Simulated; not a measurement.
# The interstitial Na_i (void) in ZrO2 (P2_1/c) at charge +1

How does the lattice of ZrO2 (P2_1/c) respond to Na_i (void) at charge +1, and which states lie at the filling edge? The model is a cell of 96 host atoms with 1 Na put in.

Calculated with an electronic-structure code; plane-wave PAW DFT, r2SCAN; relaxation and single points of a defect supercell at fixed charge in a uniform background.

## (1) The starting structure

The cell holds 97 atoms: 32 Zr, 64 O and 1 Na. Cell: a = 10.304 Å, b = 10.454 Å, c = 10.658 Å, α = 90.0°, β = 99.4°, γ = 90.0°. It derives from ZrO2 (space group P2_1/c). Nearest the centre at fractional (0.042, 0.491, 0.255): Na97 at 0.00 Å, Zr28 at 2.04 Å, O59 at 2.04 Å, O30 at 2.04 Å, O29 at 2.04 Å, O60 at 2.07 Å, O8 at 2.25 Å, Zr49 at 2.57 Å. The cell carries charge +1.

The host's dielectric constants go in as inputs: principal values (4.99, 5.46, 5.48) for the electrons alone, principal values (17.55, 22.75, 24.92) with the ions, computed on the host (DFPT, PBEsol, on the r2SCAN cell), and a cell off the functional's own equilibrium shifts the ionic part.

The cell's shortest repeat is 10.3 Å.

## (2) Geometry, r2SCAN

Each atom starts 0.05 Å or so off its site in a random direction. Forces are taken at one point at (¼, ¼, ¼). The cell holds 1 electron fewer than the neutral one, with a uniform background that keeps it neutral on the whole.

Contents of qp1.relax/input.yaml:

```yaml
crystal:
  lattice:
    - [5.15224356, 0.0, 0.00176417]
    - [0.0, 5.22701853, 0.0]
    - [-0.87177064, 0.0, 5.25741753]
  atoms:
    - { symbol: Zr, position: [0.7238563, 0.95788826, 0.79024022] }
    - { symbol: Zr, position: [0.7238563, 0.54211174, 0.29024022] }
    - { symbol: Zr, position: [0.2761437, 0.45788826, 0.70975978] }
    - { symbol: Zr, position: [0.2761437, 0.04211174, 0.20975978] }
    - { symbol: O, position: [0.06920479, 0.16631108, 0.84402479] }
    - { symbol: O, position: [0.06920479, 0.33368892, 0.34402479] }
    - { symbol: O, position: [0.55039684, 0.25737204, 0.0220931] }
    - { symbol: O, position: [0.44960316, 0.75737204, 0.4779069] }
    - { symbol: O, position: [0.55039684, 0.24262796, 0.5220931] }
    - { symbol: O, position: [0.44960316, 0.74262796, 0.9779069] }
    - { symbol: O, position: [0.93079521, 0.66631108, 0.65597521] }
    - { symbol: O, position: [0.93079521, 0.83368892, 0.15597521] }
  supercell: [2, 2, 2]
  defects:
    - { interstitial: { symbol: Na, position: [0.042245, 0.490765, 0.254874] } }
total_charge: 1
basis:
  ecutwfc: 500
  xc_grid: 2
hamiltonian:
  xc: r2scan
  pseudopotentials: { kind: paw, paw: { folder: soft_1 } }
kpoints:
  mp_grid: { grid: [1, 1, 1], shift: [0.25, 0.25, 0.25] }
scf:
  occupations: { method: fixed }
  max_iter: 100
output:
  forces: true
  charged_corrections:
    epsilon: [[5.41, 0.0, 0.17], [0.0, 5.46, 0.0], [0.17, 0.0, 5.06]]
    static_epsilon: [[24.57, 0.0, 1.56], [0.0, 22.75, 0.0], [1.56, 0.0, 17.9]]
relax:
  f_tol: 0.02
  max_steps: 80
  random_displacement: { amplitude: 0.05, seed: 2705 }
checkpoint:
  write: "../qp1.relax.run"
  compress: false
  write_wavefunctions: true
  write_every: 100000
```

Run with:

```
$ dft run input.yaml --threads 4 --pin off --max-ram 15073MiB --backend cpu --events-out ev --progress --plain --runs-dir out
```

Numbers of over 12 decimals in the logs are rounded to 6 here.

Output:

```text
[... repeated set-up lines and file paths are left out, and long positions are rounded to six places ...]
Engine: dft, aarch64-unknown-linux-gnu
Pseudopotentials: kind: paw
Pseudopotential: Zr, paw, valence charge 12, recommended cutoff 500 eV (meta_gga), soft_1/Zr.paw
Pseudopotential: O, paw, valence charge 6, recommended cutoff 500 eV (meta_gga), soft_1/O.paw
Pseudopotential: Na, paw, valence charge 9, recommended cutoff 500 eV (meta_gga), soft_1/Na.paw
Functional definition: r2SCAN
  parameter k0 = 0.174
  parameter k1 = 0.065
  parameter a1 = 4.9479
  exchange = r2scan_x(k0 = k0, k1 = k1, a1 = a1)
  correlation = r2scan_c
Crystal: 97 atoms, lattice volume = 1132.759 Å³
Basis set: ecut = 500 eV, 28759 PW (Γ), exchange–correlation on 160×160×160 points (8 copies of the dense FFT grid, shifted against one another)
Bands: 485, of which v1, the nominal top of the filled ones, is band 388 counted from 1 (387 counted from 0)
Symmetry: 1 space group operations
k-points: 1
Non-local potential: Zr, projectors of the file, l = 0: 3, l = 1: 2, l = 2: 2, l = 3: 1
Non-local potential: O, projectors of the file, l = 0: 2, l = 1: 2, l = 2: 1
Non-local potential: Na, projectors of the file, l = 0: 3, l = 1: 2, l = 2: 1
PAW form: soft (Blöchl's): semilocal exchange-correlation on the pseudo side does not see the compensation charge
PAW frozen core: Zr, regenerated for the run's functional (the file was generated under x = pbe(κ = 0.804, μ = 0.219515), c = pbe(β = 0.066725))
PAW frozen core: O, regenerated for the run's functional (the file was generated under x = pbe(κ = 0.804, μ = 0.219515), c = pbe(β = 0.066725))
PAW frozen core: Na, regenerated for the run's functional (the file was generated under x = pbe(κ = 0.804, μ = 0.219515), c = pbe(β = 0.066725))
PAW one-centre angular grid: Zr, 590 points (default); XC on 160 Gauss nodes
PAW one-centre angular grid: O, 302 points (default); XC on 160 Gauss nodes
PAW one-centre angular grid: Na, 302 points (default); XC on 317 of its mesh's 2451 points in the sphere
Initial density: superposition of atomic densities (chi_scale 0.1, normalization cell, long waves kept (reshape's long-wave potential 0.33 eV rms))
Initial wavefunctions: pseudopotential atomic-orbital guess
Functional: x = r2scan, c = r2scan; τ floored in thin density (d = 2e-4 eV/Å³)
SCF iter   1: F=—  HF=-172318.239052 eV  |F-HF|=—  |Δ(HF+E_count)|=         —  Δρ=6.45e-2  dr2=5.08e1  dr2_τ=8.61e0  ethr=3.10e-3  ⟨swp⟩=5.0  Hψ=1328  notcnv=0  defer=94
preconditioner: auto → Resta (q_TF=auto, 2.562 Å⁻¹)  ε∞=3.7  [insulator: Δε(μ)=3.028 eV  Ē_g=17.821 eV  n_scr=316 (ndim 8)  ℏωp=29.3 eV  f_vac=0.000  ε∞_Penn≈3.7]
SCF iter   2: F=—  HF=-172317.842115 eV  |F-HF|=—  |Δ(HF+E_count)|=   3.97e-1  Δρ=3.62e-2  dr2=1.14e1  dr2_τ=1.40e0  ethr=3.10e-3  ⟨swp⟩=3.0  Hψ=913  notcnv=0  defer=94
SCF iter   3: F=—  HF=-172320.287427 eV  |F-HF|=—  |Δ(HF+E_count)|=    2.45e0  Δρ=1.40e-2  dr2=2.72e0  dr2_τ=2.25e-1  ethr=1.47e-3  ⟨swp⟩=3.0  Hψ=782  notcnv=0  defer=95
SCF iter   4: F=—  HF=-172320.188789 eV  |F-HF|=—  |Δ(HF+E_count)|=   9.86e-2  Δρ=3.64e-3  dr2=1.20e-1  dr2_τ=1.46e-2  ethr=3.51e-4  ⟨swp⟩=3.0  Hψ=651  notcnv=0  defer=95
SCF iter   5: F=—  HF=-172320.213336 eV  |F-HF|=—  |Δ(HF+E_count)|=   2.45e-2  Δρ=1.49e-3  dr2=2.16e-2  dr2_τ=2.50e-3  ethr=1.55e-5  ⟨swp⟩=3.0  Hψ=651  notcnv=0  defer=95
SCF iter   6: F=—  HF=-172320.214325 eV  |F-HF|=—  |Δ(HF+E_count)|=   9.89e-4  Δρ=6.20e-4  dr2=3.63e-3  dr2_τ=5.08e-4  ethr=2.78e-6  ⟨swp⟩=2.0  Hψ=650  notcnv=0  defer=95
SCF iter   7: F=—  HF=-172320.212433 eV  |F-HF|=—  |Δ(HF+E_count)|=   1.89e-3  Δρ=1.19e-4  dr2=1.41e-4  dr2_τ=1.47e-5  ethr=4.68e-7  ⟨swp⟩=2.0  Hψ=743  notcnv=0  defer=95
SCF iter   8: F=—  HF=-172320.212502 eV  |F-HF|=—  |Δ(HF+E_count)|=   6.89e-5  Δρ=7.06e-5  dr2=4.63e-5  dr2_τ=5.85e-6  ethr=1.82e-8  ⟨swp⟩=2.0  Hψ=780  notcnv=0  defer=95
SCF iter   9: F=-172320.212497 eV  HF=-172320.212497 eV  |F-HF|=2.37e-7  |Δ(HF+E_count)|=   4.97e-6  Δρ=1.44e-5  dr2=1.86e-6  dr2_τ=2.57e-7  ethr=1.29e-9  ⟨swp⟩=2.0  Hψ=1525  notcnv=0
SCF 1 converged in 9 iterations: F = -172320.212497 eV  dr2 = 1.86e-6
  greatest PAW one-centre occupation: 1.005 electrons in one spin orbital (limit 2), on the Zr atom at site 3 (counted from 0), in its partial waves of l = 0
relax step   1: F+E_penalty+E_count = -172320.21249714 eV  Δ(F+E_penalty+E_count) = +0.000e0 eV  max|allowed force component| = 5.870e0 eV/Å  Δτ_max = 0.0000 Å  (9 SCF iters, dr2 threshold 1.00e-5 eV, accepted)
[... the SCF cycles and remarks between the steps are left out from here to the last step ...]
relax step   2: F+E_penalty+E_count = -172323.35453978 eV  Δ(F+E_penalty+E_count) = -3.142e0 eV  max|allowed force component| = 1.621e0 eV/Å  Δτ_max = 0.1965 Å  (7 SCF iters, dr2 threshold 1.00e-4 eV, accepted)
relax step   3: F+E_penalty+E_count = -172324.32405988 eV  Δ(F+E_penalty+E_count) = -9.695e-1 eV  max|allowed force component| = 2.860e-1 eV/Å  Δτ_max = 0.2000 Å  (7 SCF iters, dr2 threshold 1.00e-4 eV, accepted)
relax step   4: F+E_penalty+E_count = -172324.36894850 eV  Δ(F+E_penalty+E_count) = -4.489e-2 eV  max|allowed force component| = 1.294e-1 eV/Å  Δτ_max = 0.1405 Å  (6 SCF iters, dr2 threshold 5.11e-6 eV, accepted)
relax step   5: F+E_penalty+E_count = -172324.37361776 eV  Δ(F+E_penalty+E_count) = -4.669e-3 eV  max|allowed force component| = 2.816e-2 eV/Å  Δτ_max = 0.0256 Å  (6 SCF iters, dr2 threshold 1.05e-6 eV, accepted)
SCF iter   1: F=—  HF=-172324.374329 eV  |F-HF|=—  |Δ(HF+E_count)|=         —  Δρ=2.91e-4  dr2=6.29e-4  dr2_τ=8.05e-3  ethr=6.88e-7  ⟨swp⟩=4.0  Hψ=1050  notcnv=0  defer=95
SCF iter   2: F=—  HF=-172324.375867 eV  |F-HF|=—  |Δ(HF+E_count)|=   1.54e-3  Δρ=1.63e-4  dr2=1.86e-4  dr2_τ=2.02e-5  ethr=8.10e-8  ⟨swp⟩=2.0  Hψ=906  notcnv=0  defer=91
SCF iter   3: F=—  HF=-172324.375845 eV  |F-HF|=—  |Δ(HF+E_count)|=   2.13e-5  Δρ=6.51e-5  dr2=3.71e-5  dr2_τ=6.12e-6  ethr=2.40e-8  ⟨swp⟩=2.0  Hψ=784  notcnv=0  defer=89
SCF iter   4: F=—  HF=-172324.374016 eV  |F-HF|=—  |Δ(HF+E_count)|=   1.83e-3  Δρ=1.84e-5  dr2=1.84e-6  dr2_τ=4.82e-7  ethr=4.78e-9  ⟨swp⟩=2.0  Hψ=784  notcnv=0  defer=89
SCF iter   5: F=—  HF=-172324.374018 eV  |F-HF|=—  |Δ(HF+E_count)|=   1.26e-6  Δρ=7.80e-6  dr2=3.44e-7  dr2_τ=5.19e-8  ethr=2.36e-10  ⟨swp⟩=2.0  Hψ=784  notcnv=0  defer=89
SCF iter   6: F=-172324.374018 eV  HF=-172324.374018 eV  |F-HF|=1.75e-9  |Δ(HF+E_count)|=   2.66e-7  Δρ=1.68e-6  dr2=2.39e-8  dr2_τ=2.85e-9  ethr=1.29e-11  ⟨swp⟩=4.0  Hψ=1522  notcnv=0
SCF 6 converged in 6 iterations: F = -172324.374018 eV  dr2 = 2.39e-8
relax step   6: F+E_penalty+E_count = -172324.37401782 eV  Δ(F+E_penalty+E_count) = -4.001e-4 eV  max|allowed force component| = 6.605e-3 eV/Å  Δτ_max = 0.0090 Å  (6 SCF iters, accepted)
NSCF: frozen V_eff on 1 k-points
the band table was solved once a step of the walk had ended and its energy, with any forces and stress, was formed, with the checks that follow a solve (1933 applications of the Hamiltonian). They found nothing against the state; [...]
iter 1 solved again at ethr=3.05e-12 eV; its pass at ethr=3.10e-3 eV (dr2=2.37e-8 eV) is discarded
SCF iter   1: F=—  HF=-172324.374018 eV  |F-HF|=—  |Δ(HF+E_count)|=         —  Δρ=1.68e-6  dr2=2.39e-8  dr2_τ=2.85e-9  ethr=3.05e-12  ⟨swp⟩=2.0  Hψ=1604  notcnv=0
SCF iter   2: F=-172324.374018 eV  HF=-172324.374018 eV  |F-HF|=3.93e-9  |Δ(HF+E_count)|=   4.05e-9  Δρ=8.70e-7  dr2=6.79e-9  dr2_τ=8.10e-10  ethr=3.05e-12  ⟨swp⟩=3.0  Hψ=1134  notcnv=0
SCF 7 converged in 2 iterations: F = -172324.374018 eV  dr2 = 6.79e-9
NSCF: frozen V_eff on 1 k-points
the band table was solved once a step of the walk had ended and its energy, with any forces and stress, was formed, with the checks that follow a solve (1362 applications of the Hamiltonian). They found nothing against the state; [...]
SCF converged after 2 iterations
Free energy (F): -172324.374018 eV
Harris-Foulkes:  -172324.374018 eV  (|F-HF|=3.93e-9)
Internal energy: -172324.374018 eV  (E = F + TS)
E sigma→0 (E₀):  -172324.374018 eV
Fermi energy:    10.041045 eV
--- Per-component energies (eV) ---
  E_band       = -3716.085032
  E_kinetic    = 21147.458434
  E_local      = -40867.051831  (includes V_loc(G=0)·N_el)
  E_nonlocal   = 5875.874708
  E_hartree    = 14250.872213
  E_xc         = -9416.883226
  E_vxc        = -13159.040215  (∫ρ·V_xc dr)
  E_paw        = -106216.033538  (= ΣΔE_a)
  E_vpaw       = -6019.673659  (= ΣTr[D̂ρ^β])
  E_aug_tail   = 0.016947  (compensation charges beyond the density's cutoff)
  E_vtau       = 804.586807  (kinetic-family band-sum trace: ∫τ·v_τ [+ j·A + Jᵃ·Aᵃ] dr)
  E_ewald      = -57091.285488
  E_core_change = -7.342238  (= ΣΔE_core)
  E_smearing   = -0.000000  (= −TS)
  E_closure    = 0.000000  (closes the sum)
  E_deformation_potential = 20.332628  (in the stress; not in F)
  Σ components = -172324.374018   (vs F -172324.374018, Δ=0.00e0)
--- Forces (eV/Å), atoms counted from 1 ---
  atom   1  Zr    -0.00131359    -0.00038473    -0.00071164
  atom   2  Zr    -0.00124929     0.00208039     0.00031607
  [... 5 atoms left out ...]
  atom   8  O     -0.00075637     0.00098191    -0.00156228
  [... 18 atoms left out ...]
  atom  27  Zr    -0.00239028    -0.00287258    -0.00090110
  atom  28  Zr    -0.00165868     0.00174991    -0.00019735
  atom  29  O      0.00298647    -0.00057151     0.00222501
  atom  30  O      0.00025684    -0.00302311     0.00092321
  [... 2 atoms left out ...]
  atom  33  O      0.00045989     0.00251505    -0.00025485
  [... 15 atoms left out ...]
  atom  49  Zr     0.00159712     0.00400211    -0.00231918
  [... 9 atoms left out ...]
  atom  59  O     -0.00000984     0.00130197    -0.00137381
  atom  60  O      0.00443444    -0.00006044    -0.00080927
  [... 36 atoms left out ...]
  atom  97  Na    -0.00246330     0.00147341     0.00149470
  max |Σ_I F_I| component: 5.69e-4 eV/Å
--- Charged-cell corrections in eV (Makov–Payne, q = +1.000 e, ε = [[24.570, 0.000, 1.560], [0.000, 22.750, 0.000], [1.560, 0.000, 17.900]]) ---
  F (periodic)     = -172324.374018  (uncorrected; the corrections below are reported, never added to it)
  E_corr1          = +0.090423  (monopole, q²α_M/2ε̄L, of the cell on which ε is isotropic)
  F Makov-Payne    = -172324.283595  (F + E_corr1; no measured alignment; for a localised charge, not one spread in a band: unchecked)
  no potential alignment in this run, which stands beside a crystal: run the host's input off dft write-host-input, and read the two finished runs by dft place-levels (neither reads a slab, a wire or a sheet, whose cell leaves a vacuum)
--- Band table (eV) ---
  k-point 0: bands = ["-41.7142", "-39.0060", "-38.9428", "-38.8961", [... 477 left out ...] "17.5870", "17.6278", "17.6962", "17.7313"]
--- Relaxed structure (6 steps of the walk, 6 accepted, 0 SCFs on fresh bases) ---
  F+E_penalty+E_count = -172324.37401782 eV   max|allowed force component| = 6.605e-3 eV/Å
  atoms:
    - { symbol: Zr, position: [0.364116, 0.479019, 0.392133] }
    - { symbol: Zr, position: [0.363589, 0.271195, 0.143602] }
    [... 5 atoms left out ...]
    - { symbol: O, position: [0.225570, 0.378602, 0.231964] }
    [... 18 atoms left out ...]
    - { symbol: Zr, position: [0.139514, 0.735444, 0.355000] }
    - { symbol: Zr, position: [0.149929, 0.524788, 0.085203] }
    - { symbol: O, position: [0.025092, 0.591848, 0.428934] }
    - { symbol: O, position: [0.037013, 0.664276, 0.171716] }
    [... 2 atoms left out ...]
    - { symbol: O, position: [0.273839, 0.619833, 0.256414] }
    [... 15 atoms left out ...]
    - { symbol: Zr, position: [0.848144, 0.478601, 0.405473] }
    [... 9 atoms left out ...]
    - { symbol: O, position: [0.957387, 0.326060, 0.335745] }
    - { symbol: O, position: [0.969968, 0.417874, 0.080736] }
    [... 36 atoms left out ...]
    - { symbol: Na, position: [0.057016, 0.479884, 0.279044] }
```

Elapsed: 6.1 min, on 4 threads of Arm Neoverse V1, shared host; peak memory 4.2 GiB.

Step by step:

```csv
step,energy less that of the first step (eV),largest force component (eV/Å)
1,0.0000,5.8701
2,-3.1420,1.6209
3,-4.1116,0.2860
4,-4.1565,0.1294
5,-4.1611,0.0282
6,-4.1615,0.0066
```

The atoms that moved most (Å, from the sites as typed, ahead of the random displacement, the mean shift of all atoms taken out):

```csv
atom,dx,dy,dz,length
Na97,0.110,-0.115,0.252,0.298
Zr28,0.156,0.038,-0.209,0.263
Zr49,-0.160,-0.005,0.107,0.193
O29,-0.110,0.090,0.071,0.159
O59,-0.096,-0.075,0.080,0.146
O31,0.074,0.054,-0.085,0.125
O10,-0.047,0.026,-0.092,0.106
Zr13,0.061,0.003,-0.071,0.093
```

The largest force component ends at 0.0066 eV/Å, within the tolerance of 0.02 eV/Å. The energy fell by 4.16 eV, counted from the randomly displaced start.

Neighbours of Na97 at the end:

```csv
atom,distance (Å)
O29,2.050
O59,2.051
O8,2.162
O30,2.234
O60,2.252
Zr28,2.460
O33,2.714
Zr49,2.719
O10,2.728
```

[end of part 1 of 2]

[Logs are printed without paths, hosts, clocks, repeated set-up lines and the standing remarks that a program may print on its own settings, such as how far it seeks lower states.]

[Hosts, paths, dates, database ids (printed as entryN), source tags and the programs' standing remarks are cut or masked in the printed files.]

[A defect's name tells the site on which it was built; relaxed atoms can leave that site.]

[For some hosts the program warned that the k-mesh of the response run may be too coarse for force constants and the static dielectric constant; such warnings are not shown here.]
